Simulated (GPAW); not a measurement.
**Anisotropy of CrCuO2**

Wanted: anisotropy for CrCuO2, with the cost of each step.

Program: GPAW 26.7.0. Level of theory: LDA; plane waves with GPAW's PAW setups, scalar-relativistic. Results are calculated unless marked as measured.

## Step 1: Starting point

Symmetry: R-3m, No. 166, trigonal system. The conventional cell has a = 2.973 Å, b = 2.973 Å, c = 17.100 Å, α = 90.00°, β = 90.00°, γ = 120.00°. Nearest to Cr lie 6 O at 1.99 Å. Nearest to Cu lie 2 O at 1.85 Å. Nearest to O lie 1 Cu at 1.85 Å and 3 Cr at 1.99 Å. Farther neighbours and most contacts between anions are not listed.

Coordinates:

```
Cr Cu O
1.0
     1.48670    0.85835    5.70000
    -1.48670    0.85835    5.70000
     0.00000   -1.71669    5.70000
Cr Cu O
1 1 2
Cartesian
  0.0000 0.0000 8.5500
  0.0000 0.0000 0.0000
  0.0000 0.0000 1.8454
  0.0000 0.0000 15.2546
```

## Step 2: Ground-state run

All later steps read the density of this run.

The input, order1.py:

```python
import json
import numpy as np
from ase import Atoms
from ase.parallel import paropen, parprint
from gpaw import GPAW

atoms = Atoms(['Cr', 'Cu', 'O', 'O'],
    cell=[[1.4867, 0.85834665, 5.7],
         [-1.4867, 0.85834665, 5.7],
         [0.0, -1.71669329, 5.7]],
    scaled_positions=[[0.5, 0.5, 0.5],
         [0.0, 0.0, 0.0],
         [0.10792, 0.10792, 0.10792],
         [0.89208, 0.89208, 0.89208]],
    pbc=True,
    magmoms=[3.0, 1.0, 0.0, 0.0])
atoms.calc = GPAW(mode={'name': 'pw', 'ecut': 700},
    xc='LDA',
    kpts={'size': (8, 8, 8), 'gamma': True},
    occupations={'name': 'fermi-dirac', 'width': 0.05},
    convergence={'density': 1e-05, 'energy': 1e-05},
    maxiter=200,
    symmetry={'tolerance': 1e-4},
    txt='order1.txt')
e = atoms.get_potential_energy(force_consistent=True)
res = {'free_energy': e, 'energy_sigma0': atoms.get_potential_energy(), 'fermi_energy': atoms.calc.get_fermi_level()}
res['moments'] = atoms.get_magnetic_moments().tolist()
res['total'] = atoms.get_magnetic_moment()
parprint('site moments (muB):', np.round(res['moments'], 3))
parprint(f"total moment: {res['total']:.3f} muB")
parprint(f'free energy: {e:.6f} eV')
atoms.calc.write('order1.gpw')
with paropen('results.json', 'w') as f:
    json.dump(res, f)
```

Launch:

```sh
OMP_NUM_THREADS=1 mpirun -n 8 gpaw python order1.py > order1.log
```

The program printed:

```text
UserWarning: The angles between your unit-cell vectors are 28.9, 28.9 and 28.9 degrees.  Results may be wrong!  Please Niggli-reduce your unit-cell so that the angles are closer to 90 degrees:

  from ase.build import niggli_reduce
  niggli_reduce(atoms)

UserWarning: The angles between your unit-cell vectors are 28.9, 28.9 and 28.9 degrees.  Results may be wrong!  Please Niggli-reduce your unit-cell so that the angles are closer to 90 degrees:

  from ase.build import niggli_reduce
  niggli_reduce(atoms)

UserWarning: The angles between your unit-cell vectors are 28.9, 28.9 and 28.9 degrees.  Results may be wrong!  Please Niggli-reduce your unit-cell so that the angles are closer to 90 degrees:

  from ase.build import niggli_reduce
  niggli_reduce(atoms)

UserWarning: The angles between your unit-cell vectors are 28.9, 28.9 and 28.9 degrees.  Results may be wrong!  Please Niggli-reduce your unit-cell so that the angles are closer to 90 degrees:

  from ase.build import niggli_reduce
  niggli_reduce(atoms)

UserWarning: The angles between your unit-cell vectors are 28.9, 28.9 and 28.9 degrees.  Results may be wrong!  Please Niggli-reduce your unit-cell so that the angles are closer to 90 degrees:

  from ase.build import niggli_reduce
  niggli_reduce(atoms)

UserWarning: The angles between your unit-cell vectors are 28.9, 28.9 and 28.9 degrees.  Results may be wrong!  Please Niggli-reduce your unit-cell so that the angles are closer to 90 degrees:

  from ase.build import niggli_reduce
  niggli_reduce(atoms)

UserWarning: The angles between your unit-cell vectors are 28.9, 28.9 and 28.9 degrees.  Results may be wrong!  Please Niggli-reduce your unit-cell so that the angles are closer to 90 degrees:

  from ase.build import niggli_reduce
  niggli_reduce(atoms)

UserWarning: The angles between your unit-cell vectors are 28.9, 28.9 and 28.9 degrees.  Results may be wrong!  Please Niggli-reduce your unit-cell so that the angles are closer to 90 degrees:

  from ase.build import niggli_reduce
  niggli_reduce(atoms)

site moments (muB): [ 2.708e+00  3.100e-02 -1.000e-03 -1.000e-03]
total moment: 3.000 muB
free energy: -32.519089 eV

--- order1.txt ---
Input parameters:
  mode=PW(ecut=700),
  convergence={'density': 1e-05, 'energy': 1e-05},
  kpts=MonkhorstPack(size=(8, 8, 8), gamma=True),
  maxiter=200,
  occupations=Occupations(name='fermi-dirac', width=0.05),
  symmetry=Symmetry(tolerance=0.0001),
  xc=XC(name='LDA')

Diagonalizing LCAO Hamiltonian
Converting LCAO to pw mode

       O

       Cr

       O

       Cu

Atoms  # Å, Bohr magnetons
|   | symbol |         x |        y |         z |    initial magnetic moments |
|---|--------|-----------|----------|-----------|-----------------------------|
| 0 |     Cr |  0.000000 | 0.000000 |  8.550000 | ( 0.0000,  0.0000,  3.0000) |
| 1 |     Cu |  0.000000 | 0.000000 |  0.000000 | ( 0.0000,  0.0000,  1.0000) |
| 2 |      O | -0.000000 | 0.000000 |  1.845432 | ( 0.0000,  0.0000,  0.0000) |
| 3 |      O |  0.000000 | 0.000000 | 15.254568 | ( 0.0000,  0.0000,  0.0000) |

Unit cell  # Å
| periodic |         x |         y |        z |  lengths |    angles |
|----------|-----------|-----------|----------|----------|-----------|
|      yes |  1.486700 |  0.858347 | 5.700000 | 5.952901 | 28.924700 |
|      yes | -1.486700 |  0.858347 | 5.700000 | 5.952901 | 28.924700 |
|      yes |  0.000000 | -1.716693 | 5.700000 | 5.952901 | 28.924700 |

Number of symmetries: 12

BZ-sampling:
  Number of BZ points: 512
  Number of IBZ points: 65

  Monkhorst-Pack size: [8, 8, 8]
  Monkhorst-Pack shift: [0.0625, 0.0625, 0.0625]

Plane wave coefficients: 1861
Cutoff: 700.0 eV

Spin-components: 2 (collinear spins)
Bands:           24
Projectors:      22
Spin-degeneracy: 1
Datatype:        complex128

Parallelization:
  kpt:    8
  domain: 1
  band:   1

Density:
  Valence electrons: 29.0
  Components: 2
  Grid points: [40 40 40]
  Charge: 0.0  # |e|

Potential:
  Grid points: [40 40 40]

[... setups left out ...]
Reference energy: -77533.596546  # eV

eigensolver:
  PPCG
  Converge bands: occupied
  niter=2

density mixing:
  MSR1-Mixer
  Pratt-step length: 0.05
  Maximum mixing coefficient: 0.75
  Old densities: 10
  SVD Regularization: 0.005
  Good broyden scale: 1.0
  Trust region scale: 1.0
  Backstep threshold: 4.0
  History deletion threshold: 6.0
  Fourier metric: weight=20.0, sigma=0.015

occupation numbers:
  Fermi-Dirac:
    width: 0.0500  # eV

poisson solver:
  ecut: 5600.0  # eV

xc functional:
  name: None

convergence criteria:
- Maximum integral of absolute [dens]ity change: 1e-05 electrons / valence electron
- Maximum [total energy] change in last 3 cyles: 1e-05 eV / valence electron
- Maximum integral of absolute [eigenst]ate change: 4e-08 eV^2 / valence electron
maximum number of iterations: 200

SCF iterations
|iter     |      energy | eigst |  dens |  magmom |
|---------|-------------|-------|-------|---------|
|iter:   1|       0s |  -43.134569 | +0.53 |       |  +3.9760|
|iter:   2|       3s |  -37.060251 | -0.17 | -0.32 |  +3.8761|
|iter:   3|       7s |  -33.866899 | -1.46 | -0.58 |  +3.8045|
|iter:   4|      10s |  -32.609946 | -1.34 | -0.79 |  +3.7321|
|iter:   5|      13s |  -32.515886 | -1.17 | -0.89 |  +3.6003|
|iter:   6|      17s |  -32.474944 | -2.47 | -1.01 |  +3.4985|
|iter:   7|      20s |  -32.439529 | -1.99 | -1.07 |  +3.2793|
|iter:   8|      23s |  -32.546650 | -2.22 | -1.29 |  +3.0264|
|iter:   9|      27s |  -32.564335 | -3.38 | -1.53 |  +2.9132|
|iter:  10|      30s |  -32.543042 | -2.93 | -1.73 |  +2.9014|
|iter:  11|      34s |  -32.531896 | -3.54 | -1.98 |  +2.9445|
|iter:  12|      37s |  -32.519806 | -2.73 | -2.11 |  +2.9856|
|iter:  13|      40s |  -32.519299 | -3.97 | -2.48 |  +2.9996|
|iter:  14|      44s |  -32.519110 | -4.23 | -2.88 |  +2.9946|
|iter:  15|      47s |  -32.519082c| -5.45 | -3.17 |  +2.9995|
|iter:  16|      50s |  -32.519081c| -6.05 | -3.70 |  +3.0002|
|iter:  17|      54s |  -32.519081c| -7.12 | -4.12 |  +3.0002|
|iter:  18|      57s |  -32.519081c| -7.74c| -4.45 |  +3.0000|
|iter:  19|      59s |  -32.519081c| -8.54c| -5.16c|  +3.0000|

Converged in 19 steps
Energy contributions relative to reference atoms: (reference = -77533.596546)

Energy contributions:
  Kinetic:          -1.206582
  Coulomb:          -7.904597
  Zero:              0.632563
  External:          0.000000
  Xc:              -24.040458
  Entropy:          -0.000015
  Spinorbit:         0.000000
  ----------------------------
  Free energy:     -32.519089
  Extrapolated:    -32.519081

dipole moment: (0.000000, -0.000000, -37.185689)  # |e|*Ang

Total magnetic moment: (0.000000, 0.000000, 2.999959)

Local magnetic moments
|        x |        y |         z |
|----------|----------|-----------|
| 0.000000 | 0.000000 |  2.708035 |  # Cr   0
| 0.000000 | 0.000000 |  0.030764 |  # Cu   1
| 0.000000 | 0.000000 | -0.001204 |  # O    2
| 0.000000 | 0.000000 | -0.001204 |  # O    3

Fermi level: 6.877
Eigenvalues  # (at kpt = [0.000, 0.000, 0.000])
| band index |      eig [eV] | occ [0-1] |      eig [eV] | occ [0-1] |
|------------|---------------|-----------|---------------|-----------|
|          0 |       -13.683 |     1.000 |       -13.559 |     1.000 |
|        ... |               |           |               |           |
|          7 |         3.537 |     1.000 |         3.592 |     1.000 |
|          8 |         3.537 |     1.000 |         3.592 |     1.000 |
|          9 |         4.126 |     1.000 |         4.151 |     1.000 |
|         10 |         4.126 |     1.000 |         4.152 |     1.000 |
|         11 |         4.391 |     1.000 |         4.541 |     1.000 |
|         12 |         4.391 |     1.000 |         4.541 |     1.000 |
|         13 |         5.300 |     1.000 |         7.564 |     0.000 |
|         14 |         5.308 |     1.000 |         7.914 |     0.000 |
|         15 |         5.677 |     1.000 |         7.915 |     0.000 |
|         16 |         8.488 |     0.000 |         9.310 |     0.000 |
|         17 |         9.113 |     0.000 |        10.563 |     0.000 |
|         18 |         9.113 |     0.000 |        10.563 |     0.000 |
|         19 |        12.120 |     0.000 |        12.989 |     0.000 |
|         20 |        12.787 |     0.000 |        13.184 |     0.000 |
|         21 |        14.544 |     0.000 |        15.362 |     0.000 |
|        ... |               |           |               |           |
|         23 |        14.864 |     0.000 |        16.815 |     0.000 |

Gap: 0.750 eV
Transition (v -> c):
  (s=0, k=22, n=15, [0.38, 0.00, -0.38]) -> (s=1, k=44, n=13, [0.50, 0.00, 0.00])
Direct/indirect transitions are different
Direct gap: 1.036 eV
Transition at: (s=0->1, k=44, n=15, [0.50, 0.00, 0.00])
```

It took 72 s on 8 MPI ranks of Arm Neoverse V2, shared host; peak memory 2.8 GiB; 9.5 min of CPU time.

The program warns that the cell vectors are strongly skewed. A reduced cell would be the safer input.

Spin moment in the augmentation sphere by atom:

| atom | spin moment in the augmentation sphere (μB) |
| --- | --- |
| Cr1 | 2.71 |
| Cu2 | 0.03 |
| O3 | 0.00 |
| O4 | 0.00 |

This step gave:

| Property | Result |
| --- | --- |
| magnetization | 3.000 μB |
| final state | ferromagnetic |

The moments seeded on 1 Cu atom fell under 0.15 μB.

After 19 cycles the largest moment stands at 2.71 μB.

## Step 3: States for the response

The steps that follow sum over empty states, which the ground-state run does not converge; 28 states a spin are converged here at the frozen density and written with their wave functions.

It starts from the saved density of the parallel state, which is not the lowest.

The input, nscf.py:

```python
from gpaw import GPAW

calc = GPAW('order1.gpw').fixed_density(
    kpts={'size': (8, 8, 8), 'gamma': True},
    nbands=32,
    convergence={'bands': 28, 'eigenstates': 1e-9},
    eigensolver='ppcg',
    parallel={'domain': 1},
    txt='nscf.txt')
calc.write('nscf.gpw', mode='all')
```

Launch:

```sh
OMP_NUM_THREADS=1 mpirun -n 8 gpaw python nscf.py > nscf.log
```

The program printed:

```text
UserWarning: The angles between your unit-cell vectors are 28.9, 28.9 and 28.9 degrees.  Results may be wrong!  Please Niggli-reduce your unit-cell so that the angles are closer to 90 degrees:

  from ase.build import niggli_reduce
  niggli_reduce(atoms)

UserWarning: The angles between your unit-cell vectors are 28.9, 28.9 and 28.9 degrees.  Results may be wrong!  Please Niggli-reduce your unit-cell so that the angles are closer to 90 degrees:

  from ase.build import niggli_reduce
  niggli_reduce(atoms)

UserWarning: The angles between your unit-cell vectors are 28.9, 28.9 and 28.9 degrees.  Results may be wrong!  Please Niggli-reduce your unit-cell so that the angles are closer to 90 degrees:

  from ase.build import niggli_reduce
  niggli_reduce(atoms)

UserWarning: The angles between your unit-cell vectors are 28.9, 28.9 and 28.9 degrees.  Results may be wrong!  Please Niggli-reduce your unit-cell so that the angles are closer to 90 degrees:

  from ase.build import niggli_reduce
  niggli_reduce(atoms)

UserWarning: The angles between your unit-cell vectors are 28.9, 28.9 and 28.9 degrees.  Results may be wrong!  Please Niggli-reduce your unit-cell so that the angles are closer to 90 degrees:

  from ase.build import niggli_reduce
  niggli_reduce(atoms)

UserWarning: The angles between your unit-cell vectors are 28.9, 28.9 and 28.9 degrees.  Results may be wrong!  Please Niggli-reduce your unit-cell so that the angles are closer to 90 degrees:

  from ase.build import niggli_reduce
  niggli_reduce(atoms)

UserWarning: The angles between your unit-cell vectors are 28.9, 28.9 and 28.9 degrees.  Results may be wrong!  Please Niggli-reduce your unit-cell so that the angles are closer to 90 degrees:

  from ase.build import niggli_reduce
  niggli_reduce(atoms)

UserWarning: The angles between your unit-cell vectors are 28.9, 28.9 and 28.9 degrees.  Results may be wrong!  Please Niggli-reduce your unit-cell so that the angles are closer to 90 degrees:

  from ase.build import niggli_reduce
  niggli_reduce(atoms)

--- nscf.txt ---
Input parameters:
  mode=PW(ecut=700),
  convergence={'bands': 28, 'eigenstates': 1e-09},
  eigensolver=PPCG(niter=2, min_niter=1, max_buffer_mem=209715200, blocksize=None, rr_modulo=5, include_cg=True, promote_inner_dtype=False, tolerances=None),
  gpts=array([40, 40, 40]),
  kpts=MonkhorstPack(size=(8, 8, 8), gamma=True),
  maxiter=200,
  nbands=32,
  occupations=Occupations(name='fermi-dirac', width=0.05),
  parallel={'domain': 1},
  symmetry=Symmetry(tolerance=0.0001),
  xc=XC(name='LDA')
```

It took 63 s on 8 MPI ranks; peak memory 3 GiB.

## Step 4: Magnetocrystalline anisotropy

Spin–orbit coupling is added in the basis of the saved states for each direction of the moments. The change in the band energy is the anisotropy energy, with no new self-consistent run.

The input, anisotropy.py:

```python
import json
import numpy as np
from ase.parallel import paropen, parprint
from gpaw import GPAW
from gpaw.spinorbit import soc_eigenstates

calc = GPAW('nscf.gpw')
angles = [[0.0, 180.0], [90.0, 0.0], [90.0, 30.0], [15.0, 0.0], [30.0, 0.0], [45.0, 0.0], [60.0, 0.0], [75.0, 0.0]]  # theta, phi in degrees
res = {'rows': []}
for scale in [1.0]:
    e0 = None
    for theta, phi in angles:
        soc = soc_eigenstates(calc, n2=28, scale=scale, theta=theta, phi=phi)
        e = soc.calculate_band_energy()
        e0 = e if e0 is None else e0
        orbital = soc.get_orbital_magnetic_moments()
        res['rows'].append([scale, theta, phi, 1000 * (e - e0), orbital.tolist()])
        parprint(f'scale {scale} theta {theta:6.1f} phi {phi:6.1f}  dE = {1000 * (e - e0):9.4f} meV  |L| =', np.round(np.linalg.norm(orbital, axis=1), 4))
with paropen('results.json', 'w') as f:
    json.dump(res, f)
```

Launch:

```sh
OMP_NUM_THREADS=1 mpirun -n 8 gpaw python anisotropy.py > anisotropy.log
```

The program printed:

```text
UserWarning: The angles between your unit-cell vectors are 28.9, 28.9 and 28.9 degrees.  Results may be wrong!  Please Niggli-reduce your unit-cell so that the angles are closer to 90 degrees:

  from ase.build import niggli_reduce
  niggli_reduce(atoms)

UserWarning: The angles between your unit-cell vectors are 28.9, 28.9 and 28.9 degrees.  Results may be wrong!  Please Niggli-reduce your unit-cell so that the angles are closer to 90 degrees:

  from ase.build import niggli_reduce
  niggli_reduce(atoms)

UserWarning: The angles between your unit-cell vectors are 28.9, 28.9 and 28.9 degrees.  Results may be wrong!  Please Niggli-reduce your unit-cell so that the angles are closer to 90 degrees:

  from ase.build import niggli_reduce
  niggli_reduce(atoms)

UserWarning: The angles between your unit-cell vectors are 28.9, 28.9 and 28.9 degrees.  Results may be wrong!  Please Niggli-reduce your unit-cell so that the angles are closer to 90 degrees:

  from ase.build import niggli_reduce
  niggli_reduce(atoms)

UserWarning: The angles between your unit-cell vectors are 28.9, 28.9 and 28.9 degrees.  Results may be wrong!  Please Niggli-reduce your unit-cell so that the angles are closer to 90 degrees:

  from ase.build import niggli_reduce
  niggli_reduce(atoms)

UserWarning: The angles between your unit-cell vectors are 28.9, 28.9 and 28.9 degrees.  Results may be wrong!  Please Niggli-reduce your unit-cell so that the angles are closer to 90 degrees:

  from ase.build import niggli_reduce
  niggli_reduce(atoms)

UserWarning: The angles between your unit-cell vectors are 28.9, 28.9 and 28.9 degrees.  Results may be wrong!  Please Niggli-reduce your unit-cell so that the angles are closer to 90 degrees:

  from ase.build import niggli_reduce
  niggli_reduce(atoms)

UserWarning: The angles between your unit-cell vectors are 28.9, 28.9 and 28.9 degrees.  Results may be wrong!  Please Niggli-reduce your unit-cell so that the angles are closer to 90 degrees:

  from ase.build import niggli_reduce
  niggli_reduce(atoms)

scale 1.0 theta    0.0 phi  180.0  dE =    0.0000 meV  |L| = [0.0228 0.0006 0.0022 0.0022]
scale 1.0 theta   90.0 phi    0.0  dE =    0.0261 meV  |L| = [0.0266 0.001  0.0014 0.0014]
scale 1.0 theta   90.0 phi   30.0  dE =    0.0261 meV  |L| = [0.0266 0.001  0.0014 0.0014]
scale 1.0 theta   15.0 phi    0.0  dE =    0.0018 meV  |L| = [0.0231 0.0006 0.0021 0.0021]
scale 1.0 theta   30.0 phi    0.0  dE =    0.0065 meV  |L| = [0.0238 0.0007 0.002  0.002 ]
scale 1.0 theta   45.0 phi    0.0  dE =    0.0131 meV  |L| = [0.0247 0.0008 0.0018 0.0018]
scale 1.0 theta   60.0 phi    0.0  dE =    0.0196 meV  |L| = [0.0257 0.0009 0.0016 0.0016]
scale 1.0 theta   75.0 phi    0.0  dE =    0.0243 meV  |L| = [0.0263 0.001  0.0015 0.0015]
```

Elapsed: 4.8 s, on 8 MPI ranks; peak memory 1.8 GiB.

Directions, in the order of the table (indices of the conventional cell): [001]; [100]; [210]; 0.17 of the way from [001] to [100]; 0.33 of the way from [001] to [100]; 0.50 of the way from [001] to [100]; 0.67 of the way from [001] to [100]; 0.83 of the way from [001] to [100].

Theta from the Cartesian z axis, phi from x; spin up lies along the direction. Anisotropy, by row:

| spin-orbit scale | theta (degrees) | phi (degrees) | band energy less the first direction's (meV a cell) | orbital moment of atom 1 along the direction (μB) | sum of orbital moments along the direction (μB a cell) |
| --- | --- | --- | --- | --- | --- |
| 1 | 0 | 180 | 0 | -0.02281 | -0.01784 |
| 1 | 90 | 0 | 0.02608 | -0.02657 | -0.02475 |
| 1 | 90 | 30 | 0.02608 | -0.02657 | -0.02475 |
| 1 | 15 | 0 | 0.001755 | -0.02306 | -0.0183 |
| 1 | 30 | 0 | 0.006547 | -0.02374 | -0.01956 |
| 1 | 45 | 0 | 0.01308 | -0.02468 | -0.02129 |
| 1 | 60 | 0 | 0.01959 | -0.02562 | -0.02302 |
| 1 | 75 | 0 | 0.02434 | -0.02631 | -0.02429 |

## Step 5: Results

```yaml
state: ferromagnetic
largest_site_moment: 2.71 μB
spread_of_the_directions_energies: 0.0261 meV a cell
easiest_direction_tried: [001]
```

What this shows: About the ferromagnetic state the directions differ by 0.0261 meV a cell, with [001] easiest. Another order that was tried lies lower, so this state is not the ground state and its excitations are those of a higher state. The anisotropy comes from the force theorem at a frozen potential; it needs a check on a finer mesh, and shape anisotropy is not in it.

[Logs and program files are shortened in this print: banners, set-up blocks, solver, clock and traceback lines can be left out without a mark of their own.]

[Logs are printed without paths, hosts, clocks, repeated set-up lines and the standing remarks that a program may print on its own settings, such as how far it seeks lower states.]

[Hosts, paths, dates, database ids (printed as entryN), source tags and the programs' standing remarks are cut or masked in the printed files.]

[Where a cell is said to come from a database of computed structures, the database is the Materials Project.]
